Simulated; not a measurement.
# Magnetic state of TiAu from several starts

Aim: find out whether TiAu carries moments, and which collinear order costs least.

Calculated with an electronic-structure code; PBE; plane-wave spin-polarised DFT, collinear, PAW, self-consistent single point; PAW set soft_1.

**What experiment says.**

“Novel Itinerant Antiferromagnet TiAu” (2014, arxiv:1409.0811) reports for TiAu, orthorhombic Pmma, by neutron diffraction (arc-melted polycrystal): moment (ordered moment per Ti, spin assumed perpendicular to b) 0.15 μB [estimated from a weak magnetic peak seen in a difference pattern, with an assumed spin …].

Most raw output is cut from this account.

In doubt: warnings of the run leave room for a lower electronic state (step 3), so energies may not be the lowest and differences between runs may mislead.

### 1. Set-up

Symmetry: Pmma, No. 51, orthorhombic system. Conventional cell: a = 4.615 Å, b = 2.955 Å, c = 4.948 Å, α = 90.00°, β = 90.00°, γ = 90.00°. Nearest to Ti lie 8 Au at 2.83 to 2.90 Å and 4 Ti at 2.91 to 2.96 Å. Au has 8 Ti at 2.83 to 2.90 Å and 4 Au at 2.89 to 2.96 Å nearest. Farther neighbours are not listed.

### 2. Run 1 (ferro ++)

The first start has every moment pointing the same way.

Input file input.yaml:

```yaml
crystal:
  lattice:
    - [4.61507137, 0.0, 0.0]
    - [0.0, 2.9551944, 0.0]
    - [0.0, 0.0, 4.947513]
  atoms:
    - { symbol: Ti, position: [0.25, 0.0, 0.82019051], spin: 1.0 }
    - { symbol: Ti, position: [0.75, 0.0, 0.17980949], spin: 1.0 }
    - { symbol: Au, position: [0.25, 0.5, 0.32411048] }
    - { symbol: Au, position: [0.75, 0.5, 0.67588952] }
magnetization:
  spin_polarized: true
kpoints:
  mp_grid: { grid: [8, 10, 6] }
hamiltonian:
  xc: pbe
  pseudopotentials: { kind: paw, paw: { folder: soft_1 } }
scf:
  occupations: { method: fermi_dirac, width: 0.05 }
  lower_state_search: "off"
checkpoint:
  write: ground.run
  compress: false
  write_wavefunctions: false
  write_every: 100000
```

On the command line:

```console
> dft run input.yaml --threads 4 --pin off --max-ram 8192MiB --backend cpu --events-out ev --progress --plain --runs-dir out
```

Elapsed: 24 s, on 4 threads of Arm Neoverse N1, shared host; peak memory 0.65 GiB; 94 s of CPU time.

Site moment by atom:

```
atom  site moment (μB)
 Ti1             0.717
 Ti2             0.717
 Au3             0.028
 Au4             0.028
```

The run ends ferromagnetic, with moments up to 0.717 μB.

### 3. Start 2: antiferro +−

Opposed moments come next; the k mesh has the same density, so that energies compare.

input.yaml: that of step 2 with these lines changed.

```diff
@@ -7,3 +7,3 @@
     - { symbol: Ti, position: [0.25, 0.0, 0.82019051], spin: 1.0 }
-    - { symbol: Ti, position: [0.75, 0.0, 0.17980949], spin: 1.0 }
+    - { symbol: Ti, position: [0.75, 0.0, 0.17980949], spin: -1.0 }
     - { symbol: Au, position: [0.25, 0.5, 0.32411048] }
```

Run time: 63 s. Hardware: 4 threads; peak memory 0.66 GiB.

The site moment vanishes on all atoms.

The run ends non-magnetic by the rule used here (no moment over 0.15 μB; the largest is 0.000), 24.3 meV an atom above the first run in free energy.

### 4. Order 3, typed as antiferro q=(1/2,0,0) +−+−

Wavevectors q are in fractions of the reciprocal vectors of the first cell as typed.

This order needs a doubled cell of 8 atoms.

input.yaml, the sections that differ from step 3:

```yaml
crystal:
  lattice:
    - [9.23014274, 0.0, 0.0]
    - [0.0, 2.9551944, 0.0]
    - [0.0, 0.0, 4.947513]
  atoms:
    - { symbol: Ti, position: [0.125, 0.0, 0.82019051], spin: 1.0 }
    - { symbol: Ti, position: [0.625, 0.0, 0.82019051], spin: -1.0 }
    - { symbol: Ti, position: [0.375, 0.0, 0.17980949], spin: 1.0 }
    - { symbol: Ti, position: [0.875, 0.0, 0.17980949], spin: -1.0 }
    - { symbol: Au, position: [0.125, 0.5, 0.32411048] }
    - { symbol: Au, position: [0.625, 0.5, 0.32411048] }
    - { symbol: Au, position: [0.375, 0.5, 0.67588952] }
    - { symbol: Au, position: [0.875, 0.5, 0.67588952] }
kpoints:
  mp_grid: { grid: [4, 10, 6] }
# magnetization, hamiltonian, scf, checkpoint: as in step 3
```

It took 52 s on 4 threads; peak memory 1.2 GiB; 3.4 min of CPU time.

Site moment by atom:

```
atom  site moment (μB)
 Ti1             0.621
 Ti2            -0.621
 Ti3             0.621
 Ti4            -0.621
 Au5             0.014
 Au6            -0.014
 Au7             0.014
 Au8            -0.014
```

The run ends antiferromagnetic, with moments up to 0.621 μB, 15.5 meV an atom above the first run in free energy.

### 5. Run 4 (antiferro q=(0,0,1/2) +−−+)

The density is converged from the given moments; the state reached depends on that start.

This order needs a doubled cell of 8 atoms.

This run holds the same structure in another cell (a 9.230 → 4.615 Å, c 4.948 → 9.895 Å).

input.yaml, the sections that differ from step 4:

```yaml
crystal:
  lattice:
    - [4.61507137, 0.0, 0.0]
    - [0.0, 2.9551944, 0.0]
    - [0.0, 0.0, 9.895026]
  atoms:
    - { symbol: Ti, position: [0.25, 0.0, 0.410095255], spin: 1.0 }
    - { symbol: Ti, position: [0.25, 0.0, 0.910095255], spin: -1.0 }
    - { symbol: Ti, position: [0.75, 0.0, 0.089904745], spin: -1.0 }
    - { symbol: Ti, position: [0.75, 0.0, 0.589904745], spin: 1.0 }
    - { symbol: Au, position: [0.25, 0.5, 0.16205524] }
    - { symbol: Au, position: [0.25, 0.5, 0.66205524] }
    - { symbol: Au, position: [0.75, 0.5, 0.33794476] }
    - { symbol: Au, position: [0.75, 0.5, 0.83794476] }
kpoints:
  mp_grid: { grid: [8, 10, 3] }
# magnetization, hamiltonian, scf, checkpoint: as in step 4
```

The job ended after 27 s (4 threads; peak memory 0.98 GiB; 1.8 min of CPU time).

The run ends antiferromagnetic, with moments up to 0.784 μB, 4.35 meV an atom below the first run in free energy.

### 6. Start 5: antiferro q=(0,1/2,0) +−−+

The cell is doubled to 8 atoms to hold this order.

This run holds the same structure in another cell (b 2.955 → 5.910 Å, c 9.895 → 4.948 Å).

input.yaml, the sections that differ from step 5:

```yaml
crystal:
  lattice:
    - [4.61507137, 0.0, 0.0]
    - [0.0, 5.9103888, 0.0]
    - [0.0, 0.0, 4.947513]
  atoms:
    - { symbol: Ti, position: [0.25, 0.0, 0.82019051], spin: 1.0 }
    - { symbol: Ti, position: [0.25, 0.5, 0.82019051], spin: -1.0 }
    - { symbol: Ti, position: [0.75, 0.0, 0.17980949], spin: -1.0 }
    - { symbol: Ti, position: [0.75, 0.5, 0.17980949], spin: 1.0 }
    - { symbol: Au, position: [0.25, 0.25, 0.32411048] }
    - { symbol: Au, position: [0.25, 0.75, 0.32411048] }
    - { symbol: Au, position: [0.75, 0.25, 0.67588952] }
    - { symbol: Au, position: [0.75, 0.75, 0.67588952] }
kpoints:
  mp_grid: { grid: [8, 5, 6] }
# magnetization, hamiltonian, scf, checkpoint: as in step 5
```

The job ended after 30 s (4 threads; peak memory 1 GiB; 2 min of CPU time).

The run ends non-magnetic by the rule used here (no moment over 0.15 μB; the largest is 0.000), 24.3 meV an atom above the first run in free energy.

### 7. The states side by side

Lowest of the starts tried; no proof of the ground state; «order kept» is no where a typed moment turned over or fell under 0.15 μB. Ranking, by row:

```
               typed order        final state  order kept  energy over the lowest (meV an atom)  energy (meV a magnetic atom)  largest moment (μB)  net moment (μB a cell)  atoms
antiferro q=(0,0,1/2) +--+  antiferromagnetic         yes                                     0                             0                0.784                       0      8
                  ferro ++      ferromagnetic         yes                                 4.354                         8.709                0.717                   1.795      4
antiferro q=(1/2,0,0) +-+-  antiferromagnetic         yes                                 19.87                         39.74                0.621                       0      8
antiferro q=(0,1/2,0) +--+       non-magnetic          no                                 28.63                         57.27                    0                       0      8
              antiferro +-       non-magnetic          no                                 28.63                         57.27                    0                       0      4
```

### 8. What came out

| Quantity | Value |
| --- | --- |
| lowest state found | antiferromagnetic (typed antiferro q=(0,0,1/2) +−−+) |
| largest site moment in that state | 0.784 μB |
| net moment a cell in that state | 0 μB |
| next state | ferromagnetic, 8.71 meV a magnetic atom higher |

In words: Of the runs that finished, the antiferromagnetic state from the start «antiferro q=(0,0,1/2) +−−+» lies lowest, with moments up to 0.784 μB, 8.7 meV a magnetic atom below the next, a ferromagnetic state. 2 of 5 starts lost or turned typed moments, so their energies belong to the state reached, not the one typed.

Caveats: Only free energies at a smearing of 0.05 eV are compared; with states at the Fermi level the differences shift at zero width. Only 4 distinct collinear end states were compared; further patterns, canted and longer-period orders are not in the ranking. Computed site moments are spin alone, inside a sphere; measured ones hold the orbital part as well. The cell is a computed entry of a database, at its computed volume; whether it is the phase that this substance takes at low temperature was not checked, so the results belong to this structure alone. The program's own search for lower states was off in the run that this rests on.

Computed beside measured:

| quantity | measured | PBE |
| --- | --- | --- |
| moment (Ti) (μB) | 0.15 | 0.78 (+422.8 %) |

Measured values from arxiv:1409.0811 (2014).

How well it matches: The moment is off by +422.8 %. No cell relaxation is part of this session.

[Logs and program files are shortened in this print: banners, set-up blocks, solver, clock and traceback lines can be left out without a mark of their own.]

[Logs are printed without paths, hosts, clocks, repeated set-up lines and the standing remarks that a program may print on its own settings, such as how far it seeks lower states.]

[Hosts, paths, dates, database ids (printed as entryN), source tags and the programs' standing remarks are cut or masked in the printed files.]

[Where a cell is said to come from a database of computed structures, the database is the Materials Project.]
